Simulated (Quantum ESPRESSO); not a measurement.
# Core-hole calculation of the Ti K edge in TiS2 (P-3m1), part 2 of 2

What does one-electron theory with a core hole give for the Ti K edge of TiS2 (P-3m1)?

Quantum ESPRESSO 7.5; X-ray absorption near-edge structure, plane-wave PAW LDA, one-electron final states by a Lanczos continued fraction.

So far. Step 8 (Spectrum with XCH, Ti atom 1): Main maxima below 30 eV (height): 1.6 eV (0.20), 10.2 eV (2.28), 18.2 eV (1.47), 21.6 eV (2.12), 23.8 eV (1.79), 25.2 eV (1.58) and 27.4 eV (1.71). A K edge sees empty p states. The first eV above the zero hold little dipole weight, as the lowest empty bands are of d character; the main edge, of 4p character, rises through 0.6 near 6 eV above the zero. Step 8 (Spectrum with XCH, Ti atom 1): The total-energy difference is 4971.82 eV.

The database entry behind the starting cell is an old determination (1949), so it need not match the best structure at ambient conditions.

## Step 14: Supercell without a hole, the energy reference

The cell, mesh and cutoff change for the next run, so it gets a reference energy of its own.

Input file scf.in:

```
&control
   calculation='scf', prefix='x', pseudo_dir='../pp', outdir='tmp', tprnfor=.true.
/
&system
   ibrav=0, nat=9, ntyp=2, nbnd=29
   ecutwfc=35, ecutrho=250
   occupations='smearing', smearing='mv', degauss=0.015
/
&electrons
   conv_thr=9.0e-08, electron_maxstep=120
   mixing_beta=0.5
/
ATOMIC_SPECIES
Ti 1.0 Ti.lda-nx-kjpaw.UPF
S 1.0 S.lda-nl-kjpaw.UPF
CELL_PARAMETERS angstrom
  0.00000000 -5.90975736 0.00000000
  5.11800000 -2.95487868 0.00000000
  -1.70600000 2.95487868 5.69500000
ATOMIC_POSITIONS crystal
Ti   0.00000000 0.00000000 0.00000000
Ti   0.33333333 0.33333333 0.00000000
Ti   0.66666667 0.66666667 0.00000000
S    0.91666667 0.58333333 0.75000000
S    0.25000000 0.91666667 0.75000000
S    0.58333333 0.25000000 0.75000000
S    0.75000000 0.08333333 0.25000000
S    0.08333333 0.41666667 0.25000000
S    0.41666667 0.75000000 0.25000000
K_POINTS automatic
5 5 5 0 0 0
```

Started as:

```
$ OMP_NUM_THREADS=1 mpirun --oversubscribe --bind-to none -np 4 pw.x -nk 4 -in scf.in > scf.out
```

Run time: 22 s. Hardware: 4 MPI ranks of Intel Xeon Platinum 8488C (Sapphire Rapids), shared host; peak memory 0.17 GiB.

## Step 15: Supercell with XCH, Ti atom 1

A test of how far the result depends on this setting.

Changed against the first core-hole run: cutoff (Ry) to 35 and density cutoff (Ry) to 250.

scf.in: that of step 14 with these lines changed.

```diff
@@ -4,3 +4,3 @@
 &system
-   ibrav=0, nat=9, ntyp=2, nbnd=29
+   ibrav=0, nat=9, ntyp=3, nbnd=30
    ecutwfc=35, ecutrho=250
@@ -13,2 +13,3 @@
 ATOMIC_SPECIES
+Ti0 1.0 Ti.lda-nx-kjpaw-1sch.UPF
 Ti 1.0 Ti.lda-nx-kjpaw.UPF
@@ -20,3 +21,3 @@
 ATOMIC_POSITIONS crystal
-Ti   0.00000000 0.00000000 0.00000000
+Ti0  0.00000000 0.00000000 0.00000000
 Ti   0.33333333 0.33333333 0.00000000
```

Wall time 28 s (4 MPI ranks); peak memory 0.17 GiB.

## Step 16: Spectrum with XCH, Ti atom 1

Changed against the first core-hole run: cutoff (Ry) to 35 and density cutoff (Ry) to 250.

Input file xspectra.in:

```
&input_xspectra
   calculation='xanes_dipole', edge='K'
   prefix='x', outdir='tmp', xiabs=1, xe0=5.9724
   xonly_plot=.false., x_save_file='xanes.sav'
   xniter=3000, xcheck_conv=20, xerror=0.005
   xcoordcrys=.false., xepsilon(1)=1, xepsilon(2)=0, xepsilon(3)=0
/
&plot
   xnepoint=413, xemin=-10, xemax=45, terminator=.true., cut_occ_states=.true.
   xgamma=0.4
/
&pseudos
   filecore='../Ti.wfc'
/
&cut_occ
   cut_desmooth=0.1, cut_stepl=0.05, cut_stepu=0.05, cut_ierror=1e-5
/
5 5 5 0 0 0
```

Started as:

```
$ OMP_NUM_THREADS=1 mpirun --oversubscribe --bind-to none -np 4 xspectra.x -nk 4 -in xspectra.in > xspectra.out
```

Wall time 85 s (4 MPI ranks); peak memory 0.14 GiB; 5.7 min of CPU time.

These settings depart from the first run's and aren't meant as converged.

Against the first run the r.m.s. difference is 1 %. The highest intensity below 24 eV stays at 10.2 eV.

```tsv
E (eV)	first run	this run
-2.0	0.03	0.03
-0.5	0.05	0.05
1.0	0.15	0.15
2.5	0.11	0.11
4.0	0.13	0.13
5.5	0.24	0.24
7.0	1.08	1.06
8.5	1.72	1.71
10.0	2.27	2.27
11.5	1.27	1.29
13.0	0.89	0.89
14.5	1.25	1.23
16.0	1.14	1.16
17.5	1.37	1.36
19.0	1.31	1.30
20.5	1.96	1.93
22.0	1.97	1.97
23.5	1.75	1.73
25.0	1.57	1.54
26.5	1.58	1.55
28.0	1.61	1.60
29.5	1.54	1.55
31.0	1.73	1.72
```

## Step 17: What the core hole does

Both curves are counted from their own zero, so only the shift of weight within the empty states shows.

```tsv
E (eV)	no hole	XCH
-2.0	0.03	0.03
-1.0	0.04	0.04
0.0	0.09	0.09
1.0	0.18	0.15
2.0	0.16	0.15
3.0	0.14	0.13
4.0	0.13	0.13
5.0	0.15	0.15
6.0	0.40	0.42
7.0	0.96	1.08
8.0	1.35	1.49
9.0	1.92	1.99
10.0	2.20	2.27
11.0	1.90	1.66
12.0	1.15	1.03
13.0	0.94	0.89
14.0	1.20	1.16
15.0	1.35	1.40
16.0	1.11	1.14
17.0	1.27	1.26
18.0	1.43	1.46
19.0	1.33	1.31
20.0	1.55	1.66
21.0	1.81	2.00
22.0	2.05	1.97
23.0	1.92	1.71
24.0	1.53	1.68
25.0	1.53	1.57
26.0	1.60	1.40
27.0	1.50	1.65
28.0	1.66	1.61
29.0	1.55	1.47
30.0	1.71	1.82
31.0	1.69	1.73
32.0	1.83	1.80
```

With each curve scaled to its own mean, the area from −2 to 6 eV with the hole is 1.0 against 1.1, and the centre of weight from −1 to 20 eV moves by -0.0 eV (first and strongest maxima below 20 eV: 1.5 eV (0.22), 10.4 eV (2.40), 15.1 eV (1.36) and 17.9 eV (1.44) without the hole, 1.6 eV (0.20), 10.2 eV (2.28), 14.8 eV (1.41) and 18.2 eV (1.47) with it), a small effect on these measures.

## Step 18: Outcome

| Item | Value |
| --- | --- |
| absorber and edge | Ti K, atom 1 of the ground-state input (counted from 1) |
| surroundings | 6 S at 2.43 Å (octahedral, site symmetry -3m) |
| highest intensity below 24 eV | 10.2 eV above the zero, height 2.28 |
| photon energy of the zero, with the added terms | 4949.1 eV (raw 4971.8 eV; LDA puts this hole about 13 eV below PBE, itself good to a few eV) |

The Ti K edge of atom 1, with 6 S at 2.43 Å (octahedral, site symmetry -3m), has its highest intensity of the first 24 eV at 10.2 eV above the zero, near 4959 eV in photon energy (LDA puts this hole about 13 eV below PBE, itself good to a few eV), 2.3 times the mean level of the first 20 eV (Lorentzian half width 0.4 eV). With each curve scaled to its own mean, the area from −2 to 6 eV with the hole is 1.0 against 1.1, and the centre of weight from −1 to 20 eV moves by -0.0 eV (first and strongest maxima below 20 eV: 1.5 eV (0.22), 10.4 eV (2.40), 15.1 eV (1.36) and 17.9 eV (1.44) without the hole, 1.6 eV (0.20), 10.2 eV (2.28), 14.8 eV (1.41) and 18.2 eV (1.47) with it), a small effect on these measures. A cell with holes 3.4 Å apart changes the curve by 6 % r.m.s. (6 % after the best shift). At the Ti K edge of atom 1 polarisation matters most near 9.4 eV, where the curves differ by 0.8 on this scale. The strongest dipole feature below the main edge lies at 1.6 eV (height 0.20); the site has an inversion centre, so it comes from p states mixed with the neighbours' empty states, not from local p–d mixing. 2 further runs of this session are left out of this account as redundant. The unit cell's mesh shows no gap over 0.35 eV. That is right for a metallic compound; for a small-gap or correlated insulator it would be the fault of the functional or of the assumed magnetic order, and the hole would be screened too well. Quadrupole 1s→3d transitions, which feed the pre-edge, are not in the dipole spectrum. The holes are only 5.9 Å apart, so the shape is probably not converged with cell size; no larger cell was run here. Lifetime broadening is put in by hand, and intensities beyond about 20 eV depend on it and on the partial waves. The structure is a published determination, not relaxed.

[Logs are printed without paths, hosts, clocks, repeated set-up lines and the standing remarks that a program may print on its own settings, such as how far it seeks lower states.]

[Hosts, paths, dates, database ids (printed as entryN), source tags and the programs' standing remarks are cut or masked in the printed files.]

[Lists of maxima count a maximum above −3 eV only where it reaches 4 % of the highest in the window and stands out from its surroundings by 2 % of it (1.5 % where it reaches 55 %); shoulders and weaker maxima are passed over, and of the rest the first, up to two pre-edge ones and the few strongest are named.]
